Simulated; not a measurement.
# What other settings do to the phonons of LiPb (Pm-3m)

Aim: a phonon run on LiPb (Pm-3m) at the usual settings, then tests of other inputs against it.

Method: DFT PBEsol, scalar-relativistic, plane waves, PseudoDojo norm-conserving pseudopotentials.

The database entry behind the starting cell is an old determination (1941), so it need not match the best structure at ambient conditions.

## (1) The starting structure

The structure is cubic, space group Pm-3m (No. 221). The conventional cell has a = 3.514 Å, b = 3.514 Å, c = 3.514 Å, α = 90.00°, β = 90.00°, γ = 90.00°. Li has 8 Pb at 3.04 Å nearest. Pb has 8 Li at 3.04 Å nearest. Farther neighbours are not listed.

## (2) Linear response at the zone centre

The cell comes from relaxations at this level that are not shown. The zone centre comes first: it holds the modes that light can see, as far as symmetry allows. No field response is asked, since the mesh shows no gap.

The input, input.yaml:

```yaml
crystal:
  lattice:
    - [3.5138236114, 0.0, 0.0]
    - [0.0, 3.5138236114, 0.0]
    - [0.0, 0.0, 3.5138236114]
  atoms:
    - { symbol: Li, position: [0.5, 0.5, 0.5] }
    - { symbol: Pb, position: [0.0, 0.0, 0.0] }
kpoints:
  mp_grid: { grid: [12, 12, 12] }
hamiltonian:
  xc: pbesol
  pseudopotentials: { kind: nc, accuracy: standard }
scf:
  occupations: { method: methfessel_paxton, width: 0.15 }
output:
  eigenvalues: true
phonons:
  method: dfpt
```

On the command line:

```bash
$ dft run input.yaml --threads 4 --pin off --max-ram 7168MiB --backend cpu --events-out ev --progress --plain --runs-dir out
```

Numbers of over 12 decimals in the logs are rounded to 6 here.

The log of the run:

```text
Engine: dft, aarch64-unknown-linux-gnu
Pseudopotentials: kind: nc
Pseudopotential: Li, nc, valence charge 3, recommended cutoff 1006.821291 eV (normal), Li.nc.paw (PseudoDojo's, or run here from an input of PseudoDojo's; its table is named by hamiltonian.pseudopotentials.accuracy)
Pseudopotential: Pb, nc, valence charge 14, recommended cutoff 850 eV (normal), Pb.nc.paw (PseudoDojo's, or run here from an input of PseudoDojo's; its table is named by hamiltonian.pseudopotentials.accuracy)
Functional definition: PBEsol
  exchange = pbesol_x
  correlation = pbesol_c
Crystal: 2 atoms, lattice volume = 43.385 Å³
Basis set: ecut = 1006.821291 eV, 3119 PW (Γ), exchange–correlation on 80×80×80 points (8 copies of the dense FFT grid, shifted against one another)
Bands: 13, of which v1, the nominal top of the filled ones, is band 9 counted from 1 (8 counted from 0)
Symmetry: 48 space group operations
k-points: 196 of 1728 (irreducible under 8 space group operations, time reversal used)
Non-local potential: Li, projectors of the file, l = 0: 2, l = 1: 2
Non-local potential: Pb, projectors of the file, l = 0: 3, l = 1: 2, l = 2: 2, l = 3: 1
Initial density: superposition of atomic densities (chi_scale 0.1, normalization cell, long waves kept (reshape's long-wave potential 0.00 eV rms))
Initial wavefunctions: pseudopotential atomic-orbital guess
Functional: x = pbesol(κ = 0.804, μ = 0.123457), c = pbesol(β = 0.046)
SCF iter   1: F=—  HF=-2094.201917 eV  |F-HF|=—  |Δ(HF+E_count)|=         —  Δρ=2.79e-2  dr2=4.60e-1  ethr=3.10e-3  ⟨swp⟩=5.0  Hψ=14667  notcnv=0
preconditioner: auto → none  [metal: Δε(μ)=0.040 eV  Ē_g=17.002 eV  σ=0.150 eV  W_gap=0.22  n_scr=6 (ndim 8)  ℏωp=21.8 eV  f_vac=0.000  D(μ)=0.95/eV (n_scr^D=6)  sad-step TF]
SCF iter   2: F=—  HF=-2094.057427 eV  |F-HF|=—  |Δ(HF+E_count)|=   1.44e-1  S|Δr|=    0.00e0  Δρ=1.56e-2  dr2=1.79e-1  ethr=2.70e-3  ⟨swp⟩=1.5  Hψ=4236  notcnv=0  defer=34
SCF iter   3: F=—  HF=-2093.966659 eV  |F-HF|=—  |Δ(HF+E_count)|=   9.08e-2  S|Δr|=    0.00e0  Δρ=2.27e-3  dr2=4.82e-4  ethr=1.06e-3  ⟨swp⟩=3.5  Hψ=5278  notcnv=0  defer=51
SCF iter   4: F=—  HF=-2093.966597 eV  |F-HF|=—  |Δ(HF+E_count)|=   6.13e-5  S|Δr|=    0.00e0  Δρ=1.97e-4  dr2=7.60e-6  ethr=2.83e-6  ⟨swp⟩=2.3  Hψ=4696  notcnv=0  defer=68
SCF iter   5: F=—  HF=-2093.966599 eV  |F-HF|=—  |Δ(HF+E_count)|=   2.14e-6  S|Δr|=    0.00e0  Δρ=2.03e-5  dr2=5.57e-8  ethr=4.47e-8  ⟨swp⟩=2.3  Hψ=3254  notcnv=0  defer=68
SCF iter   6: F=—  HF=-2093.966596 eV  |F-HF|=—  |Δ(HF+E_count)|=   3.47e-6  S|Δr|=    0.00e0  Δρ=9.69e-7  dr2=1.74e-10  ethr=3.28e-10  ⟨swp⟩=2.6  Hψ=3908  notcnv=0  defer=73
SCF iter   7: F=-2093.966596 eV  HF=-2093.966596 eV  |F-HF|=0.00e0  |Δ(HF+E_count)|=  6.23e-11  S|Δr|=    0.00e0  Δρ=8.86e-8  dr2=2.40e-12  ethr=1.00e-12  ⟨swp⟩=9.1  Hψ=14856  notcnv=0
SCF 1 converged in 7 iterations: F = -2093.966596 eV  dr2 = 2.40e-12
DFPT response loops at Γ: preconditioner auto → Kerker (q_TF=auto, 2.334 Å⁻¹) (partly filled bands, converged f_vac=0.000); β = 1.00, the filter's whole step (`scf.mixing.beta` (0.50) is not read by the response loops under this deck's `scf.mixing.preconditioner`; to damp them name `kerker` or `kerker_dos`, under which they read `scf.mixing.beta`, and type it under 1.00, their step now; both keys bind the ground state too); Broyden in place of MSR1
SCF converged after 7 iterations
Stability not checked: this state was not tested for a lower state beside it, because cold or Methfessel-Paxton smearing, or corrected tetrahedra, fill the levels in a way that the test cannot read (fill_not_monotonic; see scf.lower_state_search)
Free energy (F): -2093.966596 eV
Harris-Foulkes:  -2093.966596 eV  (|F-HF|=0.00e0)
Internal energy: -2093.966815 eV  (E = F + TS)
E sigma→0 (E₀):  -2093.966651 eV
Entropy (-TS):   0.000219 eV (0.110 meV/atom)
Fermi energy:    8.682379 eV
--- Per-component energies (eV) ---
  E_band       = -134.573630
  E_kinetic    = 1078.446373
  E_local      = -1296.903324  (includes V_loc(G=0)·N_el)
  E_nonlocal   = -398.770780
  E_hartree    = 424.345876
  E_xc         = -571.266669
  E_vxc        = -366.037685  (∫ρ·V_xc dr)
  E_ewald      = -1329.818291
  E_smearing   = 0.000219  (= −TS)
  E_closure    = -0.000000  (closes the sum)
  Σ components = -2093.966596   (vs F -2093.966596, Δ=0.00e0)
--- Band table (eV; the first three rows and the last of 196) ---
  k-point 0: bands = [... 5 lower, -7.9765, -1.9718, 10.9463, 10.9463, 10.9463, 14.2639, 15.1500, 15.1500]
  k-point 1: bands = [... 5 lower, -7.9760, -1.9015, 10.1322, 11.0439, 11.0439, 14.4273, 15.2091, 15.9396]
  k-point 2: bands = [... 5 lower, -7.9747, -1.6941, 8.6450, 11.3316, 11.3316, 14.5134, 15.3861, 17.7320]
  k-point 195: bands = [... 5 lower, -7.8411, 2.9425, 8.0324, 8.0324, 8.0324, 11.1652, 11.1652, 11.1652]
--- Phonons (Γ-DFPT): 2 representative perturbations + reference, on 196 of 1728 k-points (Σ response iterations 7) ---
  k mesh reduced under 8 symmetry operations, with k and −k counted as one. Each operation leaves every solved perturbation unchanged. A smaller set is not used because it would not reduce the number of displacements times k-points to solve
  ASR residual: 1.008e-4 → 0.000e0 eV/Å²; symmetrization residual: 1.381e-6 eV/Å²
  ASR residual per site (eV/Å²): 3.45e-5 1.01e-4
  Γ frequencies (cm⁻¹): 0.00 0.00 0.00 257.06 257.06 257.06
  non-analytic LO–TO correction: not included (Born effective charges unavailable; polar crystals: no LO–TO splitting at Γ)
```

It took 17 s on 4 threads of Arm Neoverse V2, shared host; peak memory 1.2 GiB.

Numbers from this step:

| Quantity | Value |
| --- | --- |
| volume per atom | 21.69 Å³ |
| gap on the k-mesh | 0 eV |
| sum-rule residual before enforcement | 1.01e-4 eV/Å² |
| point group | m-3m |
| highest optical mode at the zone centre (no LO-TO term) | 257.1 cm⁻¹ |
| lowest optical zone-centre mode | 257.1 cm⁻¹ |

Patterns of degenerate modes are one choice out of their space. The modes at Γ (shares of kinetic energy by element, %):

| mode | frequency (cm⁻¹) | symmetry | Li % | Pb % |
| --- | --- | --- | --- | --- |
| 1 | 0.0 | acoustic | 3 | 97 |
| 2 | 0.0 | acoustic | 3 | 97 |
| 3 | 0.0 | acoustic | 3 | 97 |
| 4 | 257.1 | T1u | 97 | 3 |
| 5 | 257.1 | T1u | 97 | 3 |
| 6 | 257.1 | T1u | 97 | 3 |

Displacements in mode 6 (257.1 cm⁻¹), the largest set to 1:
```
Li1  0.00  0.00  1.00
Pb2  0.00  0.00 -0.03
```

Before it was imposed, the acoustic sum rule was missed by 1.0e-4 eV/Å². Small misses are needed for a sound result but don't prove that mesh and cutoff are converged. The lowest optical mode is real, 257 cm⁻¹.

## (3) Phonons on a q mesh

Stability and thermal properties need the whole zone. Linear response on a 4×4×4 q mesh gives force constants as far as a supercell of that size would.

input.yaml: that of step 2 with these lines changed.

```diff
@@ -19 +19,8 @@
   method: dfpt
+  qmesh: [4, 4, 4]
+  temperatures: { t_max: 1000, t_step: 50 }
+  qpath:
+    path:
+      - [[0.0, 0.0, 0.0], [0.0, 0.5, 0.0], [0.5, 0.5, 0.0], [0.0, 0.0, 0.0], [0.5, 0.5, 0.5], [0.0, 0.5, 0.0]]
+      - [[0.5, 0.5, 0.5], [0.5, 0.5, 0.0]]
+    npoints: 10
```

The log of the run:

```text
[...]
Crystal: 2 atoms, lattice volume = 43.385 Å³
Basis set: ecut = 1006.821291 eV, 3119 PW (Γ), exchange–correlation on 80×80×80 points (8 copies of the dense FFT grid, shifted against one another)
Bands: 13, of which v1, the nominal top of the filled ones, is band 9 counted from 1 (8 counted from 0)
Symmetry: 48 space group operations
k-points: 84 of 1728
[...]
SCF iter   1: F=—  HF=-2094.201937 eV  |F-HF|=—  |Δ(HF+E_count)|=         —  Δρ=2.79e-2  dr2=4.59e-1  ethr=3.10e-3  ⟨swp⟩=5.0  Hψ=6322  notcnv=0
[...]
SCF iter   7: F=-2093.966596 eV  HF=-2093.966596 eV  |F-HF|=1.36e-12  |Δ(HF+E_count)|=  6.55e-11  S|Δr|=    0.00e0  Δρ=8.52e-8  dr2=1.93e-12  ethr=1.00e-12  ⟨swp⟩=9.0  Hψ=6320  notcnv=0
SCF 1 converged in 7 iterations: F = -2093.966596 eV  dr2 = 1.93e-12
phonons: the bands overlap, so this run is a metal and interpolates without the dipole-dipole term. If the crystal is really an insulator or semiconductor, its LO-TO splitting is missing
NSCF: frozen V_eff on 84 k-points
WARN: eigensolver did not converge in 5 slots of this pass, the one above among them; of largest residual over every band (k=9): 1 band(s) unlocked (lowest unlocked band 12, counted from 0; max residual 1.54e-4 eV among the unlocked bands, 1.54e-4 eV over every band); of lowest unlocked band (k=9): band 12
[...]
DFPT response loops at q = (0, 0, 0) (fractional): preconditioner auto → Kerker (q_TF=auto, 2.334 Å⁻¹) (partly filled bands, converged f_vac=0.000); β = 1.00, the filter's whole step (`scf.mixing.beta` (0.50) is not read by the response loops under this deck's `scf.mixing.preconditioner`; to damp them name `kerker` or `kerker_dos`, under which they read `scf.mixing.beta`, and type it under 1.00, their step now; both keys bind the ground state too); Broyden in place of MSR1
[...]
SCF converged after 7 iterations
[...]
Free energy (F): -2093.966596 eV
[...]
Internal energy: -2093.966815 eV  (E = F + TS)
E sigma→0 (E₀):  -2093.966651 eV
Entropy (-TS):   0.000219 eV (0.110 meV/atom)
Fermi energy:    8.682379 eV
[...]
--- Band table (eV; the first three rows and the last of 84) ---
  k-point 0: bands = [... 5 lower, -7.9765, -1.9718, 10.9463, 10.9463, 10.9463, 14.2639, 15.1500, 15.1500]
  k-point 1: bands = [... 5 lower, -7.9760, -1.9015, 10.1322, 11.0439, 11.0439, 14.4273, 15.2091, 15.9396]
  k-point 2: bands = [... 5 lower, -7.9747, -1.6941, 8.6450, 11.3316, 11.3316, 14.5134, 15.3861, 17.7320]
  k-point 83: bands = [... 5 lower, -7.8411, 2.9425, 8.0324, 8.0324, 8.0324, 11.1652, 11.1652, 11.1652]
--- Phonons (Γ-DFPT): 2 representative perturbations + reference (Σ response iterations 6) ---
  ASR residual: 3.931e-5 → 0.000e0 eV/Å²; symmetrization residual: 4.100e-7 eV/Å²
  ASR residual per site (eV/Å²): 3.64e-5 3.93e-5
  Γ frequencies (cm⁻¹): 0.00 0.00 0.00 257.06 257.06 257.06
--- Phonons (arbitrary-q DFPT): 10 irreducible q on the 4×4×4 mesh ---
  q = [0.0000, 0.0000, 0.0000] (star 1, of the zone-centre solve; hermiticity 5.03e-7, symmetrization 7.89e-15): -0.00 -0.00 0.00 257.06 257.06 257.06
  q = [0.0000, 0.0000, 0.2500] (star 6, 4 solved perturbations in 1848 linear systems a pass and spin channel, the states on 588 of 1728 k-point pairs; hermiticity 7.30e-7, symmetrization 6.55e-13, the responses' own estimated error 1.5e-5 eV/Å²): 33.56 33.56 49.89 245.09 245.09 252.35
[...]
q = [0.0000, 0.2500, -0.5000] (star 12, 6 solved perturbations on 588 of 1728 k-point pairs; hermiticity 1.04e-8, symmetrization 5.83e-14, the responses' own estimated error 1.5e-5 eV/Å²): 46.68 49.33 52.70 248.98 255.62 260.37
[...]
sum rule: each row above includes the acoustic sum rule's correction from the zone centre's row sums; it moved no ω² by more than (1.19 cm⁻¹)²
  mesh force constants: q→R imaginary residual 2.83e-18; ASR residual 3.931e-5 → 0.000e0 eV/Å²; symmetrization residual 8.882e-16 eV/Å²
  interpolated dispersion: 62 rows × 6 modes
  density of states and harmonic sums: on the 20×20×20 q-mesh, interpolated from the force constants of a 4×4×4 supercell (no non-analytic term)
  largest difference from the sums on the solved wave vectors: F 1.46e-2 eV, S 1.87e-5 and C_V 4.01e-6 eV/K
  zero-point energy: 0.055626 eV/cell   skipped modes (ω ≤ 0): 3   left out of the sums: 6.25e-5 of the cell's modes: C_V's classical limit lies that fraction below 3 k_B per atom; for a crystal, a wire or a layer, F and S can be off by more, and a phonons.interpolated_qmesh denser along its periods is the remedy for the sampling
```

Run time: 6.6 min. Hardware: 4 threads; peak memory 3.5 GiB; 26 min of CPU time.

This step gave:

```yaml
sum_rule_residual_before_enforcement: 3.93e-5 eV/Å²
lowest_frequency_on_the_path: 0 cm⁻¹
highest_frequency_on_the_path_or_at_a_solved_wavevector: 273.1 cm⁻¹
mean_frequency: 149.6 cm⁻¹
debye_temperature_second_moment: 337 K
logarithmic_mean_frequency: 107.5 cm⁻¹
lowest_mode_on_the_q_mesh_acoustic_modes_at_gamma_apart: 21.9 cm⁻¹
zero_point_energy_per_atom: 27.81 meV
heat_capacity_at_300_k: 23.47 J/(mol atoms K)
vibrational_entropy_at_300_k: 42.24 J/(mol atoms K)
edges_of_the_widest_gap_between_branches_on_path_and_mesh: 66.9, 225.9 cm⁻¹
```

Frequencies (cm⁻¹) solved at each irreducible wavevector; negative means imaginary. Frequencies by wavevector, by row:

| q in reciprocal lattice units | star | mode 1 | mode 2 | mode 3 | mode 4 | mode 5 | mode 6 |
| --- | --- | --- | --- | --- | --- | --- | --- |
| 0 0 0 | 1 | 0 | 0 | 0 | 257.1 | 257.1 | 257.1 |
| 0 0 0.25 | 6 | 33.6 | 33.6 | 49.9 | 245.1 | 245.1 | 252.3 |
| 0 0 -0.5 | 3 | 50.9 | 50.9 | 66.9 | 237.7 | 237.7 | 263.5 |
| 0 0.25 0.25 | 12 | 29.8 | 44.6 | 66.5 | 243.1 | 245.8 | 261 |
| 0 0.25 -0.5 | 12 | 46.7 | 49.3 | 52.7 | 249 | 255.6 | 260.4 |
| 0 -0.5 -0.5 | 3 | 31 | 31 | 53.7 | 259.4 | 273.1 | 273.1 |
| 0.25 0.25 0.25 | 8 | 49.5 | 49.5 | 64.1 | 245.9 | 245.9 | 259.7 |
| 0.25 0.25 -0.5 | 12 | 46 | 47.8 | 57.9 | 232.6 | 252.8 | 268.1 |
| 0.25 -0.5 -0.5 | 6 | 37.7 | 37.7 | 64.2 | 247 | 254.8 | 254.8 |
| -0.5 -0.5 -0.5 | 1 | 21.9 | 21.9 | 21.9 | 225.9 | 225.9 | 225.9 |

Symmetry leaves 10 wavevectors to solve. The lowest mode among them, the acoustic zeros apart, lies at q = (-0.5, -0.5, -0.5) and is real, 21.9 cm⁻¹.

## (4) Test: field response on

The change under test: field response on. The response to a static field needs a gap. Against the base run the input also has no q mesh and a cap on SCF iterations.

input.yaml, the sections that differ from step 3:

```yaml
scf:
  occupations: { method: methfessel_paxton, width: 0.15 }
  max_iter: 90
phonons:
  method: dfpt
  dielectric: true
  rigid_motions: translations
# crystal, kpoints, hamiltonian, output: as in step 3
```

The log of the run:

```text
Error: inconsistent input (total_charge, phonons.dielectric): the neutral cell has an odd electron count (17.000), which no filling of whole bands holds here — the response to a homogeneous field is an insulator's; give the cell's own charge, if that leaves an even count, or lock an odd total moment (magnetization.spin_polarized: true, magnetization.spin_locking.lock_magnetization: hard, an odd magnetization.initial_magnetization), or remove phonons.dielectric
```

Elapsed: 0.03 s, on 4 threads; peak memory 0.068 GiB.

The program refused the input before any cycle.

The program's message: “Error: inconsistent input (total_charge, phonons.dielectric): the neutral cell has an odd electron count (17.000), which no filling of whole bands holds here — the response to a homogeneous field is a …”

The fault put into the input: a field response asked of a metal.

(Part 1 of 2 ends here.)

[Logs are printed without paths, hosts, clocks, repeated set-up lines and the standing remarks that a program may print on its own settings, such as how far it seeks lower states.]

[Hosts, paths, dates, database ids (printed as entryN), source tags and the programs' standing remarks are cut or masked in the printed files.]
